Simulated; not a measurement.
# From spin parameters to the magnetic ion

A crystal has the composition Li2MBr4, where M is a 3d element. A calculation (PBE+U, spin-orbit coupling in second variation) gives:

- S: 5/2
- g: ⊥ 2.0044, ∥ 2.0041
- D, with anisotropic exchange: -0.0506 cm⁻¹ (-1.52 GHz)
- E: -145 MHz
- moment in its sphere: 4.54 μB

Q: Name the magnetic ion and its oxidation state.

The crystal is Li2MnBr4, space group Cmmm. The spin sits on Mn, with 6 Br at 2.68 to 2.69 Å round it. With the usual charges of the other elements M must be +2. The high-spin ion of that charge with S = 5/2 in this row is Mn²⁺ high-spin d⁵. Low-spin ions are left aside. The shift from the free-electron value is small, as for a half-filled shell without orbital momentum.

The run (SCF, magnetic anisotropy and fields at the nuclei, PBE+U, spin-polarised, Li2MnBr4, 7 atoms, k-mesh 3×3×5, cutoff 420 eV) took 1.9 min on 2 threads of Arm Neoverse N1, shared host.

[Hosts, paths, dates, database ids (printed as entryN), source tags and the programs' standing remarks are cut or masked in the printed files.]
